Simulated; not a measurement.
# CaZrS3 (Pnma): G0W0 under other settings

Aim: change settings of a G0W0 run on CaZrS3 (Pnma) and see what moves.

Method: G0W0 on LDA, plane waves, PAW.

**1. The starting structure**

The structure is orthorhombic, space group Pnma (No. 62). The conventional cell has a = 7.082 Å, b = 9.662 Å, c = 6.588 Å, α = 90.00°, β = 90.00°, γ = 90.00°. Nearest to Ca lie 8 S at 2.83 to 3.42 Å. Nearest to Zr lie 6 S at 2.56 to 2.58 Å. Nearest to S lie 2 Zr at 2.56 to 2.58 Å and 3 Ca at 2.87 to 3.42 Å. Nearest to S lie 2 Zr at 2.56 Å and 2 Ca at 2.83 to 2.84 Å. Farther neighbours and most contacts between anions are not listed.

The cell and positions are those that the Materials Project relaxed with its own functionals (PBE, PBE+U or r2SCAN), kept fixed. The default PAW set here is soft_2. Its files were made with PBE.

**2. The base run: 2×2×2 mesh, 873 empty bands, screening to 90 eV**

Now the one-shot GW correction: screening in the RPA, then the self-energy of the levels asked for.

File input.yaml:

```yaml
crystal:
  lattice:
    - [7.082334, 0.0, 0.0]
    - [0.0, 9.662054, 0.0]
    - [0.0, 0.0, 6.5877]
  atoms:
    - { symbol: Ca, position: [0.09278, 0.25, 0.033387] }
    - { symbol: Ca, position: [0.40722, 0.75, 0.533387] }
    - { symbol: Ca, position: [0.59278, 0.25, 0.466613] }
    - { symbol: Ca, position: [0.90722, 0.75, 0.966613] }
    - { symbol: Zr, position: [0.0, 0.0, 0.5] }
    - { symbol: Zr, position: [0.5, 0.0, 0.0] }
    - { symbol: Zr, position: [0.5, 0.5, 0.0] }
    - { symbol: Zr, position: [0.0, 0.5, 0.5] }
    - { symbol: S, position: [0.190566, 0.56411, 0.816615] }
    - { symbol: S, position: [0.309434, 0.43589, 0.316615] }
    - { symbol: S, position: [0.690566, 0.93589, 0.683385] }
    - { symbol: S, position: [0.809434, 0.06411, 0.183385] }
    - { symbol: S, position: [0.809434, 0.43589, 0.183385] }
    - { symbol: S, position: [0.690566, 0.56411, 0.683385] }
    - { symbol: S, position: [0.309434, 0.06411, 0.316615] }
    - { symbol: S, position: [0.190566, 0.93589, 0.816615] }
    - { symbol: S, position: [0.965508, 0.25, 0.625417] }
    - { symbol: S, position: [0.534492, 0.75, 0.125417] }
    - { symbol: S, position: [0.465508, 0.25, 0.874583] }
    - { symbol: S, position: [0.034492, 0.75, 0.374583] }
kpoints:
  mp_grid: { grid: [2, 2, 2] }
hamiltonian:
  xc: lda
scf:
  occupations: { method: fixed }
gw:
  n_empty_bands: 873
  ecut_chi: 90.0
  qp_bands: [v4, c4]
  qp_kpoints: band_edges
  screening: { model: contour_deformation }
```

The run is started by

```bash
dft run input.yaml --threads 24 --pin off --max-ram 82944MiB --backend cuda --events-out ev --progress --plain --runs-dir out --devices 1 --max-vram 78GiB
```

Numbers of over 12 decimals in the logs are rounded to 6 here.

The program printed:

```text
GPUs: using 1 of 1 available (devices: 1).
Engine: dft, aarch64-unknown-linux-gnu
Pseudopotentials: kind: paw
Pseudopotential: Ca, paw, valence charge 10, recommended cutoff 420 eV (normal), Ca.paw
Pseudopotential: Zr, paw, valence charge 12, recommended cutoff 420 eV (normal), Zr.paw
Pseudopotential: S, paw, valence charge 6, recommended cutoff 420 eV (normal), S.paw
Functional definition: SPW92
  exchange = slater_x
  correlation = pw_c
[...]
Crystal: 20 atoms, lattice volume = 450.796 Å³
Basis set: ecut = 420 eV, 8793 PW (Γ)
Bands: 100, of which v1, the nominal top of the filled ones, is band 80 counted from 1 (79 counted from 0)
Symmetry: 8 space group operations
Space group: Pnma (ITA 62), of the structure as read, at distance tolerance 7.7e-5 Å
k-points: 8
Non-local potential: Ca, projectors of the file, l = 0: 3, l = 1: 2, l = 2: 2
Non-local potential: Zr, projectors of the file, l = 0: 3, l = 1: 2, l = 2: 2, l = 3: 2
Non-local potential: S, projectors of the file, l = 0: 2, l = 1: 2, l = 2: 2
PAW form: soft (Blöchl's): semilocal exchange-correlation on the pseudo side does not see the compensation charge
PAW frozen core: Ca, regenerated for the run's functional, and the local potential with it (the file was generated under x = pbe(κ = 0.804, μ = 0.219515), c = pbe(β = 0.066725))
PAW frozen core: Zr, regenerated for the run's functional, and the local potential with it (the file was generated under x = pbe(κ = 0.804, μ = 0.219515), c = pbe(β = 0.066725))
PAW frozen core: S, regenerated for the run's functional, and the local potential with it (the file was generated under x = pbe(κ = 0.804, μ = 0.219515), c = pbe(β = 0.066725))
PAW one-centre angular grid: Ca, 110 points (default); XC on 64 Gauss nodes
PAW one-centre angular grid: Zr, 590 points (default); XC on 64 Gauss nodes
PAW one-centre angular grid: S, 110 points (default); XC on 64 Gauss nodes
Initial density: superposition of atomic densities (neutral atoms: chi_scale 0, normalization atom), corrected by the library's trained network
Initial wavefunctions: pseudopotential atomic-orbital guess
[...]
Functional: x = slater, c = lda
SCF iter   1: F=—  HF=-33870.812834 eV  |F-HF|=—  |Δ(HF+E_count)|=         —  Δρ=6.45e-3  dr2=2.43e-1  ethr=1.77e-3  ⟨swp⟩=5.4  Hψ=2887  notcnv=0  defer=120
preconditioner: auto → Resta (q_TF=auto, 2.296 Å⁻¹)  ε∞=6.3  [insulator: Δε(μ)=0.983 eV  Ē_g=7.453 eV  n_scr=94 (ndim 8)  ℏωp=17.1 eV  f_vac=0.000  ε∞_Penn≈6.3]
SCF iter   2: F=—  HF=-33870.765007 eV  |F-HF|=—  |Δ(HF+E_count)|=   4.78e-2  Δρ=3.03e-3  dr2=2.98e-2  ethr=1.52e-4  ⟨swp⟩=2.1  Hψ=1225  notcnv=0  defer=140
SCF iter   3: F=—  HF=-33870.758944 eV  |F-HF|=—  |Δ(HF+E_count)|=   6.06e-3  Δρ=1.23e-3  dr2=5.94e-3  ethr=1.86e-5  ⟨swp⟩=1.5  Hψ=724  notcnv=0  defer=140
SCF iter   4: F=—  HF=-33870.757866 eV  |F-HF|=—  |Δ(HF+E_count)|=   1.08e-3  Δρ=1.42e-4  dr2=6.54e-5  ethr=3.71e-6  ⟨swp⟩=2.0  Hψ=946  notcnv=0  defer=127
SCF iter   5: F=—  HF=-33870.757889 eV  |F-HF|=—  |Δ(HF+E_count)|=   2.36e-5  Δρ=2.58e-5  dr2=4.98e-6  ethr=4.09e-8  ⟨swp⟩=2.0  Hψ=1182  notcnv=0  defer=92
SCF iter   6: F=—  HF=-33870.757890 eV  |F-HF|=—  |Δ(HF+E_count)|=   3.31e-7  Δρ=6.98e-6  dr2=2.60e-7  ethr=3.11e-9  ⟨swp⟩=2.0  Hψ=1192  notcnv=0  defer=92
SCF iter   7: F=-33870.757890 eV  HF=-33870.757890 eV  |F-HF|=4.45e-9  |Δ(HF+E_count)|=   3.35e-8  Δρ=1.55e-6  dr2=1.86e-8  ethr=6.25e-11  ⟨swp⟩=14.1  Hψ=3610  notcnv=0
SCF 1 converged in 7 iterations: F = -33870.757890 eV  dr2 = 1.86e-8
[...]
NSCF: frozen V_eff on 8 k-points
[...]
NSCF: frozen V_eff on 8 k-points
[...]
SCF converged after 7 iterations
[...]
0    84      8.1035    -9.9164    -4.9343   -15.5950  0.7289     8.8694     8.8478  root
     1    77      6.0792   -17.3548     2.0676   -15.0953  0.7177     5.8862     5.8874  root
     1    78      6.0792   -17.3548     2.0676   -15.0953  0.7177     5.8862     5.8874  root
     1    79      6.1146   -17.4342     2.2944   -14.8904  0.7134     5.8631     5.8652  root
     1    80      6.1146   -17.4342     2.2944   -14.8904  0.7134     5.8631     5.8652  root
     1    81      8.5750    -9.3760    -4.9844   -15.0924  0.7274     9.3297     9.3070  root
     1    82      8.5750    -9.3760    -4.9844   -15.0924  0.7274     9.3297     9.3070  root
     1    83      8.7531   -10.4545    -4.6397   -15.7652  0.7216     9.4422     9.4240  root
[...]
2    77      6.3382   -17.9403     2.1401   -15.5934  0.7224     6.1301     6.1314  root *
     2    78      6.3382   -17.9403     2.1401   -15.5934  0.7224     6.1301     6.1314  root *
     2    79      6.3399   -17.6830     2.0596   -15.4168  0.7227     6.1320     6.1333  root *
     2    80      6.3399   -17.6830     2.0596   -15.4168  0.7227     6.1320     6.1333  root *
     2    81      7.9433    -9.7046    -4.9288   -15.3760  0.7309     8.7075     8.6860  root *
     2    82      7.9433    -9.7046    -4.9288   -15.3760  0.7309     8.7075     8.6860  root *
     2    83      8.5042   -10.2949    -4.6699   -15.6748  0.7261     9.2343     9.2142  root *
     2    84      8.5042   -10.2949    -4.6699   -15.6748  0.7261     9.2343     9.2142  root *
[...]
7    81      8.4521   -10.1849    -4.6401   -15.5142  0.7270     9.1598     9.1414  root
     7    82      8.4521   -10.1849    -4.6401   -15.5142  0.7270     9.1598     9.1414  root
     7    83      8.4521   -10.1849    -4.6401   -15.5142  0.7270     9.1598     9.1414  root
     7    84      8.4521   -10.1849    -4.6401   -15.5142  0.7270     9.1598     9.1414  root
```

It took 16 s on 1 × NVIDIA GB200 (shared by 2 runs) with 24 threads of Arm Neoverse V2, shared host; peak memory 3.6 GiB.

Numbers from this step:

* bands summed: 953
* RPA ε∞ on this mesh (eigenvalues): 11.56, 11.94, 14.63
* plane waves in the screening matrix: 879
* q-points in the mesh: 8
* G0W0 gap on the mesh: 2.002 eV
* k of the valence top: 0, 0, 0
* k of the conduction bottom: 0, 0, 0
* starting gap on the mesh: 1.092 eV
* Z at the valence top: 0.7277
* Z at the conduction bottom: 0.7341
* least direct G0W0 gap on the computed points: 2.002 eV

The gap on the mesh goes from 1.09 eV to 2.00 eV, a correction of +0.91 eV. Between the two edge states, bare exchange in place of the xc potential would open the gap by 7.56 eV, and correlation takes back 6.65 eV.

**3. Variant: coarser q mesh**

input.yaml: that of step 2 with these lines changed.

```diff
@@ -33,4 +33,4 @@
 gw:
-  n_empty_bands: 873
-  ecut_chi: 90.0
+  n_empty_bands: 1023
+  ecut_chi: 100
   qp_bands: [v4, c4]
@@ -38 +38,2 @@
   screening: { model: contour_deformation }
+  q_mesh: [1, 1, 1]
```

The program printed:

```text
GPUs: using 1 of 1 available (devices: 1).
[...]
Crystal: 20 atoms, lattice volume = 450.796 Å³
Basis set: ecut = 420 eV, 8793 PW (Γ)
Bands: 100, of which v1, the nominal top of the filled ones, is band 80 counted from 1 (79 counted from 0)
[... 1 set-up line as in the run before ...]
[...]
k-points: 8
[...]
SCF iter   1: F=—  HF=-33870.812834 eV  |F-HF|=—  |Δ(HF+E_count)|=         —  Δρ=6.45e-3  dr2=2.43e-1  ethr=1.77e-3  ⟨swp⟩=5.4  Hψ=2887  notcnv=0  defer=120
[...]
SCF iter   7: F=-33870.757890 eV  HF=-33870.757890 eV  |F-HF|=4.45e-9  |Δ(HF+E_count)|=   3.35e-8  Δρ=1.55e-6  dr2=1.86e-8  ethr=6.25e-11  ⟨swp⟩=14.1  Hψ=3610  notcnv=0
SCF 1 converged in 7 iterations: F = -33870.757890 eV  dr2 = 1.86e-8
[...]
NSCF: frozen V_eff on 8 k-points
[...]
G₀W₀ screening: q 1/1
[... further progress lines ...]
SCF converged after 7 iterations
[...]
0    84      8.1035    -9.3351    -5.5561   -15.5950  0.7083     8.8349     8.8073  root
     1    77      6.0792   -17.8541     2.5271   -15.0953  0.7005     5.8452     5.8474  root
     1    78      6.0792   -17.8541     2.5271   -15.0953  0.7005     5.8452     5.8474  root
     1    79      6.1146   -17.9302     2.7529   -14.8904  0.6962     5.8241     5.8277  root
     1    80      6.1146   -17.9302     2.7529   -14.8904  0.6962     5.8241     5.8277  root
     1    81      8.5750    -8.9806    -5.4532   -15.0924  0.7111     9.2568     9.2336  root
     1    82      8.5750    -8.9806    -5.4532   -15.0924  0.7111     9.2568     9.2336  root
     1    83      8.7531   -10.1900    -4.9909   -15.7652  0.7093     9.3540     9.3374  root
[...]
7    81      8.4521    -9.8235    -5.0848   -15.5142  0.7103     9.0764     9.0580  root
     7    82      8.4521    -9.8235    -5.0848   -15.5142  0.7103     9.0764     9.0580  root
     7    83      8.4521    -9.8235    -5.0848   -15.5142  0.7103     9.0764     9.0580  root
     7    84      8.4521    -9.8235    -5.0848   -15.5142  0.7103     9.0764     9.0580  root
```

The job ended after 12 s (1 × NVIDIA GB200 (shared by 2 runs) with 24 threads; peak memory 3.6 GiB; 47 s of CPU time).

Against the base:

```tsv
setting	base	variant
empty bands	873	1023
screening cutoff (eV)	90.0	100
q mesh	-	[1, 1, 1]
```

```tsv
quantity	variant	base
starting gap on the mesh	1.092	1.092
G0W0 gap on the mesh	2.044	2.002
least direct G0W0 gap on the computed points	2.044	2.002
Z at the valence top	0.709	0.728
Z at the conduction bottom	0.711	0.734
```

**4. Variant: wider window of levels**

input.yaml: that of step 3 with these lines changed.

```diff
@@ -35,5 +35,4 @@
   ecut_chi: 100
-  qp_bands: [v4, c4]
-  qp_kpoints: band_edges
+  qp_bands: [v6, c6]
+  qp_kpoints: [[0, 0, 0]]
   screening: { model: contour_deformation }
-  q_mesh: [1, 1, 1]
```

The program printed:

```text
GPUs: using 1 of 1 available (devices: 1).
[...]
Crystal: 20 atoms, lattice volume = 450.796 Å³
Basis set: ecut = 420 eV, 8793 PW (Γ)
Bands: 100, of which v1, the nominal top of the filled ones, is band 80 counted from 1 (79 counted from 0)
[... 1 set-up line as in the run before ...]
[...]
k-points: 8
[...]
SCF iter   1: F=—  HF=-33870.812834 eV  |F-HF|=—  |Δ(HF+E_count)|=         —  Δρ=6.45e-3  dr2=2.43e-1  ethr=1.77e-3  ⟨swp⟩=5.4  Hψ=2887  notcnv=0  defer=120
[...]
SCF iter   7: F=-33870.757890 eV  HF=-33870.757890 eV  |F-HF|=4.45e-9  |Δ(HF+E_count)|=   3.35e-8  Δρ=1.55e-6  dr2=1.86e-8  ethr=6.25e-11  ⟨swp⟩=14.1  Hψ=3610  notcnv=0
SCF 1 converged in 7 iterations: F = -33870.757890 eV  dr2 = 1.86e-8
[...]
G₀W₀ screening: q 1/8
[... further progress lines ...]
SCF converged after 7 iterations
Free energy (F): -33870.757890 eV
[...]
Internal energy: -33870.757890 eV  (E = F + TS)
E sigma→0 (E₀):  -33870.757890 eV
Fermi energy:    6.742735 eV
[...]
--- Band table (eV; the first three rows and the last of 8) ---
[...]
--- G₀W₀: contour deformation, 7 samples at zero and on the imaginary axis and 1 off it, 8 q-points, 1023 empty bands' worth ---
  eigenvalues of the whole cell's RPA ε∞ on this k-mesh (on a slab, of 1 + 4πα/V) = 11.5611, 11.9370, 14.6308; static W/v taken at q = 0 is 0.077582
  bands read: the sum over 1103 bands ends inside a degenerate multiplet in 7 slots, whose members it reads at an even weight; the widest, k=6: bands 1101 to 1104 (counted from 1) at 3/4 each
    ik  band        ε_KS         Σx   Σc(E_QP)       V_xc       Z   E_QP_lin       E_QP  E_QP is
     0    75      5.9928   -17.2534     2.2859   -14.6688  0.7111     5.6908     5.6940  root
     0    76      6.2093   -18.1351     2.2339   -15.6238  0.7218     5.9294     5.9318  root
     0    77      6.3579   -17.8602     2.1660   -15.4092  0.7209     6.0703     6.0728  root
     0    78      6.5879   -18.0781     2.0855   -15.7163  0.7240     6.3094     6.3117  root
     0    79      6.6224   -18.1280     2.0714   -15.7864  0.7247     6.3502     6.3523  root
     0    80      6.7427   -17.9589     1.9361   -15.7715  0.7270     6.4897     6.4914  root
     0    81      7.8349    -9.9642    -4.6931   -15.3339  0.7335     8.5273     8.5115  root
     0    82      7.8802    -9.8678    -4.7458   -15.3208  0.7348     8.6049     8.5873  root
     0    83      7.9000    -9.5092    -4.9727   -15.1961  0.7321     8.6335     8.6142  root
     0    84      8.1035    -9.9164    -4.9701   -15.5950  0.7282     8.8310     8.8119  root
     0    85      8.5295   -10.0365    -4.8669   -15.6066  0.7260     9.2528     9.2328  root
     0    86      8.6966   -11.0383    -4.9422   -16.7588  0.7237     9.5011     9.4749  root
```

It took 21 s on 1 × NVIDIA GB200 (shared by 2 runs) with 24 threads; peak memory 3.7 GiB.

Absolute levels on the run's own zero. QP, by row:

```tsv
k index	band	KS (eV)	Sigma_x (eV)	Sigma_c (eV)	Vxc (eV)	Z	QP linearised (eV)	QP (eV)	source	doubts
0	75	5.993	-17.25	2.286	-14.67	0.7111	5.691	5.694	root	
0	76	6.209	-18.14	2.234	-15.62	0.7218	5.929	5.932	root	
0	77	6.358	-17.86	2.166	-15.41	0.7209	6.07	6.073	root	
0	78	6.588	-18.08	2.086	-15.72	0.724	6.309	6.312	root	
0	79	6.622	-18.13	2.071	-15.79	0.7247	6.35	6.352	root	
0	80	6.743	-17.96	1.936	-15.77	0.727	6.49	6.491	root	
0	81	7.835	-9.964	-4.693	-15.33	0.7335	8.527	8.511	root	
0	82	7.88	-9.868	-4.746	-15.32	0.7348	8.605	8.587	root	
0	83	7.9	-9.509	-4.973	-15.2	0.7321	8.633	8.614	root	
0	84	8.104	-9.916	-4.97	-15.6	0.7282	8.831	8.812	root	
0	85	8.53	-10.04	-4.867	-15.61	0.726	9.253	9.233	root	
0	86	8.697	-11.04	-4.942	-16.76	0.7237	9.501	9.475	root
```

Against the base:

```tsv
setting	base	variant
empty bands	873	1023
screening cutoff (eV)	90.0	100
levels asked	v4 to c4	v6 to c6
points asked	band edges	[[0, 0, 0]]
```

**5. Summary of results**

| Quantity | Value |
| --- | --- |
| base | 2.00 eV, 16 s |
| coarser q mesh | 2.04 eV, 12 s |
| wider window of levels | direct gap at the listed points 2.02 eV, 21 s |

**Reading.** Coarser q mesh: the gap moves by +0.04 eV; such settings are too crude to quote. The variant differs from the base in empty bands, screening cutoff and q mesh together, so the change can't be laid to one of them. Wider window of levels: only the listed points were computed; the least direct gap there is 2.02 eV, with empty bands, screening cutoff, levels asked and points asked changed against the base. All runs here use a coarse mesh and modest cutoffs; they test settings and are not final values. The 2×2×2 mesh is coarse for this cell (its supercell is 13 Å along the shortest edge). The RPA ε∞ on it, from the LDA start, is 11.56, 11.94 and 14.63; such meshes misread the long-range screening, most where the gap is narrow. The many-body steps are scalar-relativistic: spin-orbit coupling is not in them.

[Paths, hosts, dates, memory and timing lines, banners, echoed tables and standing remarks are left out of the program output.]

[Logs are printed without paths, hosts, clocks, repeated set-up lines and the standing remarks that a program may print on its own settings, such as how far it seeks lower states.]

[Runs of the session that timed out or met a known fault of the program may be left out.]

[Cells called generated may have been cut or substituted from an entry of the Crystallography Open Database or the Materials Project.]

[Hosts, paths, dates, database ids (printed as entryN), source tags and the programs' standing remarks are cut or masked in the printed files.]
